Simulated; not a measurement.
# The interstitial Li_i (void) in Si3N4 (P6_3/m) at charge 0, part 2 of 2

Wanted: the geometry of Li_i (void) at charge 0 in Si3N4 (P6_3/m), and the states that it brings. We take a cell of 126 host atoms with 1 Li put in.

Plane-wave PAW DFT, PBEsol; relaxation and single points of a defect supercell.

So far: Set-up; Relaxation, PBEsol.

## Step 3: Single point on the relaxed structure

Level of this step: plane-wave PAW DFT, PBEsol; single point of a neutral defect supercell on the structure relaxed with PBEsol; PAW set soft_1.

The relaxed structure is kept and the sampling changed to a 2×2×2 shifted mesh. This run also reports how far each state near the gap is spread, and the spin density at the nuclei.

The sampling is now a 2×2×2 shifted mesh.

Input file q0_M1.point/input.yaml:

```yaml
crystal:
  checkpoint: "../q0_M1.relax.run"
  host: checkpoint
basis:
  ecutwfc: 420
  xc_grid: 2
hamiltonian:
  xc: pbesol
  pseudopotentials: { kind: paw, paw: { folder: soft_1 }, xc_functional: pbe }
kpoints:
  mp_grid: { grid: [2, 2, 2], shift: [0.5, 0.5, 0.5] }
magnetization:
  spin_polarized: true
  initial_magnetization: 1
  spin_locking: { lock_magnetization: hard }
scf:
  occupations: { method: fermi_dirac, width: 0.01 }
  max_iter: 60
output:
  forces: true
  eigenvalues: true
  charged_corrections:
    epsilon: [4.29, 4.29, 4.37]
    static_epsilon: [8.29, 8.29, 8.25]
    defect_position: [0.0, 1.0, 0.666667]
  eigenstates: { localisation: true }
  populations: true
  efg: {}
  band_densities: [{ bands: [v1, v1] }, { bands: [c1, c1] }]
  write_density: true
  write_potential: true
  volumetric_format: npy
checkpoint:
  read: "../q0_M1.relax.run"
  write: "../q0_M1.point.run"
  compress: false
  write_wavefunctions: false
  write_every: 100000
```

The run is started by

```
$ dft run input.yaml --threads 4 --pin off --max-ram 15073MiB --backend cpu --events-out ev --progress --plain --runs-dir out
```

Numbers of over 12 decimals in the logs are rounded to 6 here.

What it wrote:

```text
[...]
crystal.checkpoint: the structure is that of <dir>, a `relax` run, at its step 6: its result, under pbesol at a charge of 0 e; 127 atoms read, 0 with a starting moment; crystal.structure_sha256 for this input is
[...]
Crystal: 127 atoms, lattice volume = 1318.628 Å³
Basis set: ecut = 420 eV, 25805 PW (Γ), exchange–correlation on 180×180×120 points (8 copies of the dense FFT grid, shifted against one another)
Bands: 417, of which v1, the nominal top of the filled ones, is band 290 counted from 1 (289 counted from 0)
Symmetry: 1 space group operations
[...]
k-points: 4 of 8 (time reversal used)
[...]
Stability of the state it starts from, as read at its close in the collinear treatment: not read negative (Ritz values of 1 − χ₀K, real part plus size of imaginary part, from 1.1 to 1.4, by its mixing steps under no symmetry); [...]
Starting moments: Σ|m| = 1 μB on 127 of 127 sites; this step starts from the density that it was given
[...]
iter 1 solved again at ethr=3.63e-6 eV; its pass at ethr=3.10e-3 eV (dr2=2.10e-2 eV) is discarded
[...]
SCF iter   8: F=-61165.242194 eV  HF=-61165.242194 eV  |F-HF|=3.84e-9  |Δ(HF+E_count)|=   2.07e-9  Δρ=3.10e-7 (↑3.10e-7 ↓2.83e-7)  dr2=4.68e-9  dr2_m=2.14e-10  M=1.000 μB ∫|m|=1.080 μB  ethr=8.55e-12  ⟨swp⟩=8.0  Hψ=16953  notcnv=0
SCF 1 converged in 8 iterations: F = -61165.242194 eV  dr2 = 4.68e-9
[...]
SCF converged after 8 iterations
[...]
Magnetization: 1.0000 μB (290.0000 up, 289.0000 down)
Absolute magnetization: 1.0803 μB (∫|ρ↑−ρ↓|, with the PAW one-centre terms)
[...]
Per-site moments (μB) at R_I (Å): [(0.0037442, 0.713296), (0.00209046, 0.714600), (0.00173591, 0.713688), [... 124 left out ...]
Free energy (F): -61165.242194 eV
[...]
Internal energy: -61165.238904 eV  (E = F + TS)
E sigma→0 (E₀):  -61165.240549 eV
Entropy (-TS):   -0.003290 eV (-0.026 meV/atom)
Fermi energy:    12.690799 (↑ 12.696258, ↓ 10.385302) eV
[...]
--- Forces (eV/Å), atoms counted from 1 ---
  atom   1  Si     0.03791610     0.07595391    -0.00783024
  atom   2  Si     0.07754290     0.07676985    -0.01129779
  [... 40 atoms left out ...]
  atom  43  Si     0.03652650     0.08594726    -0.00878446
  [... 8 atoms left out ...]
  atom  52  Si     0.16429407     0.07201209     0.00948987
  [... 4 atoms left out ...]
  atom  57  Si     0.07242215    -0.05664137    -0.02307988
  [... 11 atoms left out ...]
  atom  69  N      0.06268624     0.04243542     0.02106044
  [... 6 atoms left out ...]
  atom  76  N      0.02439964    -0.03883451    -0.00554335
  [... 7 atoms left out ...]
  atom  84  N      0.02205013     0.04539975    -0.00929934
  [... 27 atoms left out ...]
  atom 112  N     -0.00531168    -0.03430874    -0.01001593
  [... 4 atoms left out ...]
  atom 117  N     -0.02656703     0.02685673    -0.00469466
  [... 3 atoms left out ...]
  atom 121  N     -0.06236954    -0.03821988    -0.03011508
  [... 5 atoms left out ...]
  atom 127  Li    -0.00302117     0.00013140     0.00054154
  max |Σ_I F_I| component: 2.95e-6 eV/Å
--- PAW observables at the nuclei: V_zz in 10²¹ V/m², potentials from the cell's mean, atoms counted from 1 ---
  [... 84 lines on atoms farther from the defect left out ...]
  atom  43  Si V_zz =    +1.942090   η = 0.8227   by run symmetry: allowed
            electrostatic potential = -1359.671571 V   contact ρ = 12820.746541 e/Å³   contact ρ_s (e/Å³): all electrons +0.201794, valence +0.208236
  [... 16 lines on atoms farther from the defect left out ...]
  atom  52  Si V_zz =    +2.018514   η = 0.7074   by run symmetry: allowed
[...]
atom  57  Si V_zz =    +1.918668   η = 0.8175   by run symmetry: allowed
[...]
atom  69  N  V_zz =    -3.930786   η = 0.1011   by run symmetry: allowed
[...]
atom  76  N  V_zz =    -3.959074   η = 0.0659   by run symmetry: allowed
[...]
atom  84  N  V_zz =    -3.956637   η = 0.0764   by run symmetry: allowed
[...]
atom 112  N  V_zz =    -3.933353   η = 0.0817   by run symmetry: allowed
[...]
atom 117  N  V_zz =    -3.942797   η = 0.0689   by run symmetry: allowed
[...]
atom 121  N  V_zz =    -3.915770   η = 0.1060   by run symmetry: allowed
[...]
atom 127  Li V_zz =    +0.118903   η = 0.0924   by run symmetry: allowed
[...]
--- Band table (eV; the first three rows and the last of 8) ---
[...]
[... further k-points left out ...]
--- Löwdin populations: 127 sites ---
  site symbol       q [e]    m [muB]
     0     Si      2.6534     0.0169
     1     Si      2.6488     0.0094
  [... 40 atoms left out ...]
    42     Si      2.6912     0.0190
  [... 8 atoms left out ...]
    51     Si      2.6883     0.0172
  [... 4 atoms left out ...]
    56     Si      2.6919     0.0192
  [... 11 atoms left out ...]
    68      N      5.9189     0.0030
  [... 6 atoms left out ...]
    75      N      5.9185     0.0035
  [... 7 atoms left out ...]
    83      N      5.9186     0.0037
  [... 27 atoms left out ...]
   111      N      5.9189     0.0037
  [... 4 atoms left out ...]
   116      N      5.9186     0.0036
  [... 3 atoms left out ...]
   120      N      5.9190     0.0032
  [... 5 atoms left out ...]
   126     Li      2.1770     0.0003
  spilling = 0.014391 (of n_electrons = 579.000000)
--- Band densities, each state counted as filled ---
  window                                       electrons  max residual (eV)  cut levels
  bands: [v1, v1]                    1.000000 + 1.000000             2.8e-4           0
  bands: [c1, c1]                    1.000000 + 1.000000             2.7e-4           0
```

Elapsed: 9.3 min, on 4 threads of Arm Neoverse V1, shared host; peak memory 9.9 GiB.

The column dr2 measures how far the density is from self-consistency, as an energy; F and HF (Harris–Foulkes) agree once it is small.

Under PBEsol at a 2×2×2 shifted mesh the largest force component on this structure is 0.18 eV/Å, so it isn't at rest in these settings.

From eigenstates.tsv, first k-point; energies on the run's zero. The participation number counts the atoms that a state is spread over, of 127; bands count from 0.

| spin | band | energy (eV) | occupation | participation | largest share on | share |
| --- | --- | --- | --- | --- | --- | --- |
| down | 283 | 7.669 | 1.00 | 68.3 | N125 | 0.03 |
| down | 284 | 7.678 | 1.00 | 66.8 | N36 | 0.03 |
| down | 285 | 7.818 | 1.00 | 30.9 | N22 | 0.06 |
| down | 286 | 7.824 | 1.00 | 31.3 | N104 | 0.07 |
| down | 287 | 7.887 | 1.00 | 73.9 | N20 | 0.02 |
| down | 288 | 7.946 | 1.00 | 58.6 | N62 | 0.03 |
| down | 289 | 12.718 | 0.00 | 106.3 | Si102 | 0.02 |
| down | 290 | 12.775 | 0.00 | 113.3 | Si56 | 0.02 |
| down | 291 | 12.782 | 0.00 | 115.7 | Si92 | 0.02 |
| down | 292 | 12.996 | 0.00 | 65.3 | Si43 | 0.02 |
| down | 293 | 13.052 | 0.00 | 94.1 | Si88 | 0.02 |
| up | 284 | 7.675 | 1.00 | 67.2 | N36 | 0.03 |
| up | 285 | 7.815 | 1.00 | 31.0 | N22 | 0.06 |
| up | 286 | 7.821 | 1.00 | 31.4 | N104 | 0.07 |
| up | 287 | 7.884 | 1.00 | 73.8 | N20 | 0.02 |
| up | 288 | 7.943 | 1.00 | 58.7 | N62 | 0.03 |
| up | 289 | 12.655 | 0.98 | 97.4 | Si102 | 0.02 |
| up | 290 | 12.722 | 0.07 | 104.0 | Si93 | 0.02 |
| up | 291 | 12.738 | 0.01 | 107.7 | Li127 | 0.02 |
| up | 292 | 12.964 | 0.00 | 63.3 | Si43 | 0.03 |
| up | 293 | 13.021 | 0.00 | 100.9 | Si88 | 0.02 |
| up | 294 | 13.030 | 0.00 | 112.0 | Si51 | 0.02 |

Under PBEsol at the first k-point of a 2×2×2 shifted mesh, the highest filled state is spin up, spread over 97 of 127 atoms, and the lowest empty one, 0.06 eV above it, is spin down, spread over 106 of 127 atoms.

Valence electrons by atom (Löwdin), nearest atoms first, with the excess over far atoms of the same element, which can also hold differences between inequivalent host sites (the log counts sites from 0):

| atom | distance from the centre (Å) | electrons | excess |
| --- | --- | --- | --- |
| Li127 | 0.02 | 2.177 | - |
| N117 | 2.44 | 5.919 | 0.016 |
| N69 | 2.44 | 5.919 | 0.016 |
| N84 | 2.45 | 5.919 | 0.016 |
| N76 | 2.45 | 5.919 | 0.015 |
| N112 | 2.45 | 5.919 | 0.016 |
| N121 | 2.45 | 5.919 | 0.016 |
| Si43 | 2.82 | 2.691 | 0.043 |

The atoms' spheres hold 0.15 of the 1 μB, none over 0.01 μB.

Contact couplings A = (2/3) μ0 ge μB gN μN ρs / (2S h), for each element's most abundant magnetic isotope:

| atom | isotope | distance from the centre (Å) | contact spin density (e/Å³) | A (MHz) |
| --- | --- | --- | --- | --- |
| Si52 | 29Si | 2.82 | 0.253 | -33.4 |
| Si93 | 29Si | 2.82 | 0.250 | -32.9 |
| Si9 | 29Si | 4.54 | 0.246 | -32.4 |
| Si10 | 29Si | 4.53 | 0.242 | -31.9 |
| Si51 | 29Si | 3.46 | 0.212 | -27.9 |
| Si94 | 29Si | 3.48 | 0.210 | -27.6 |
| Si18 | 29Si | 4.54 | 0.202 | -26.6 |
| Si43 | 29Si | 2.82 | 0.202 | -26.6 |
| Si102 | 29Si | 2.83 | 0.198 | -26.1 |
| Si1 | 29Si | 4.52 | 0.197 | -25.9 |

Spin density in the ac plane at fractional y = 0.000, through the centre, with atoms of Si and N and Li within 0.45 Å of it.

Ten even steps from '0' (-2.75 × 1e-3 e/Å³) to '9' (8.62 × 1e-3 e/Å³), each cell a mean:
```
2222223465422223222222220024675432222
2222222465422223222222210112333433222
2222223676422223222222210023444433222
2222235897421223222222221134665432222
2222345676310122222222322235664322222
2223344433210122222222322235653222222
2223344444210022222222222235774222222
2223334576421123222222222236997432222
2222223576422223222222220024776543222
2222223566422223222222210012344543222
2222223677422223222222210023444443222
2222235897421222222222221134664432222
2222345776310122222223322235664322222
2222344333210122222222322235653222222
2222333443220022222222222235664322222
2222234565321123222222222235886432222
2222223465422223222222220024675432222
2222222455422223222222211112333443222
2222223576422223222222210023444433222
2222235797421222222222221134664332222
2222345675310122222222322234654322222
2222344333210122222222322234653222222
2222344443220022222222222235764322222
2222234565321122222222222235886432222
```
Columns run along a (13.2 Å), rows up along c (8.7 Å). Atoms in or near the plane, at fractional coordinates: Si at (0.21, 0.08), Si at (0.79, 0.25), N at (0.67, 0.25), N at (0.33, 0.08), Si at (0.21, 0.42), Si at (0.78, 0.58), N at (0.67, 0.58), N at (0.33, 0.42), Si at (0.22, 0.75), Si at (0.79, 0.92), N at (0.67, 0.92), N at (0.33, 0.75), Li at (0.00, 0.67).

Valence density in the ac plane at fractional y = 0.000, through the centre, with atoms of Si and N and Li within 0.45 Å of it. It is the smooth field of the valence electrons, not physical close to the nuclei.

Ten steps, logarithmic in the rise over the least value, from '0' (0.0 e/Å³) to '9' (7.6 e/Å³), each cell a mean:
```
0001233332233321111112467764323321000
0001233322112111111112478875322321000
0001233322222211111112468865323321000
0001233333345432111112356654333321100
0001233334567753111111233332233332100
0001233224678863211111111111233332100
7411233224578763211111122222233332125
9721233333456542111111245543333332138
8511233322233321111112467764323332127
3111233321112111111112478875322332112
0001233322222211111112468865323332100
0001233333345432111112356654333321100
0001233334567753111111223322233321000
0001233224678863211111111111233321000
0001233224578753211111122222233321000
0001233333456542111111245543333321000
0001233332233321111112467764323321000
0001233321111111111112478875322321000
0001233322222211111112468865323321000
0001233333345432111112356654333321000
0001233334567753111111233332233321000
0001233224678863211111112211233321000
0001233224578753211111122222233321000
0001233333456542111111234443333321000
```
Columns run along a (13.2 Å), rows up along c (8.7 Å). Atoms in or near the plane, at fractional coordinates: Si at (0.21, 0.08), Si at (0.79, 0.25), N at (0.67, 0.25), N at (0.33, 0.08), Si at (0.21, 0.42), Si at (0.78, 0.58), N at (0.67, 0.58), N at (0.33, 0.42), Si at (0.22, 0.75), Si at (0.79, 0.92), N at (0.67, 0.92), N at (0.33, 0.75), Li at (0.00, 0.67).

Electrostatic potential energy in the ac plane at fractional y = 0.000, through the centre, with atoms of Si and N and Li within 0.45 Å of it. With pseudopotentials it is smooth inside the atoms' cores, unlike the true potential.

Ten even steps from '0' (-32 eV) to '9' (14 eV), each cell a mean:
```
9999998778999999999999852266111379999
9999998889999999999999820024142179999
9999998888999999999999830045121279999
9999986447888899999999985587423689999
9999872113741379999999999998877899999
7889851331500058999999999999888899988
3588861112620168999999999999888899874
0378985235875689999999998888645789861
1489988778999999999999852266211488862
6789998889999999999999720034142278886
8899998888999999999999830044121379998
9999986557888899999999985587423689999
9999862113731379999999999998777899999
9999851421500058999999999999888999999
9999851212620168999999999999888899999
9999974225875689999999998898645789999
9999988778999999999999852266211489999
9999998889999999999999820024142179999
9999998888999999999999830045121279999
9999986457888899999999985687423689999
9999862113741379999999999998777899999
9999851321500058999999999999888999999
9999861212610168999999999999888899999
9999974226875689999999998898645789999
```
Columns run along a (13.2 Å; values clipped at the 3rd and 97th percentile), rows up along c (8.7 Å). Atoms in or near the plane, at fractional coordinates: Si at (0.21, 0.08), Si at (0.79, 0.25), N at (0.67, 0.25), N at (0.33, 0.08), Si at (0.21, 0.42), Si at (0.78, 0.58), N at (0.67, 0.58), N at (0.33, 0.42), Si at (0.22, 0.75), Si at (0.79, 0.92), N at (0.67, 0.92), N at (0.33, 0.75), Li at (0.00, 0.67).

From the caveats of place-levels on the PBEsol run of this state at a 2×2×2 shifted mesh, each cut to its opening words:

- charge 0 (1 μB): a band-filling correction moves a carrier to the host's band edge, which changes its energy by -0.075 eV

## Step 4: Outcome

```
charge                                                                 : 0
total moment                                                           : 1.00 μB, locked in the input
energy gained in the first finished relaxation of this state as set up : 4.36 eV, from the start as set up
largest displacement from the places given at the start                : 0.08 Å
neighbours of Li127                                                    : N 2.44, N 2.44, N 2.45, N 2.45, N 2.45, N 2.45 Å
highest filled state at the first k-point                              : spin up, spread over 97 of 127 atoms
lowest empty state at the first k-point                                : 0.06 eV above it, spin down, spread over 106 of 127 atoms
```

**Reading.** At charge 0 the cell relaxes by 4.36 eV from its start (a figure that depends in part on that start) in its first finished relaxation; after the last one (PBEsol) atoms stand up to 0.08 Å from the places given at the start; at the first k-point the highest filled state is spread over 97 of 127 atoms and the lowest empty one lies 0.06 eV above it. place-levels (PBEsol) holds charge 0 at 1 μB, and puts (+1/0) at 4.22 eV (with band filling) above the valence top, with a gap of 4.19 eV. The energy fell by 4.363 eV from the randomly displaced start; against the sites as typed, N117 ends farthest off, by 0.08 Å, once the mean shift is taken out. Under PBEsol at a 2×2×2 shifted mesh, the place-levels run that reads this state adds a band-filling term of -0.07 eV, which it does where it finds carriers beyond a band edge of the host. Under PBEsol the spin or a carrier reads as spread out; as far as it is, those hyperfine couplings shrink as the cell grows and aren't those of a centre alone. Keep in mind: the images are only 8.7 Å apart; PBEsol makes the gap too small and tends to spread out bound carriers; force components of up to 0.18 eV/Å remain in a run at the final settings.

[Logs are printed without paths, hosts, clocks, repeated set-up lines and the standing remarks that a program may print on its own settings, such as how far it seeks lower states.]

[Hosts, paths, dates, database ids (printed as entryN), source tags and the programs' standing remarks are cut or masked in the printed files.]

[A defect's name tells the site on which it was built; relaxed atoms can leave that site.]

[For some hosts the program warned that the k-mesh of the response run may be too coarse for force constants and the static dielectric constant; such warnings are not shown here.]
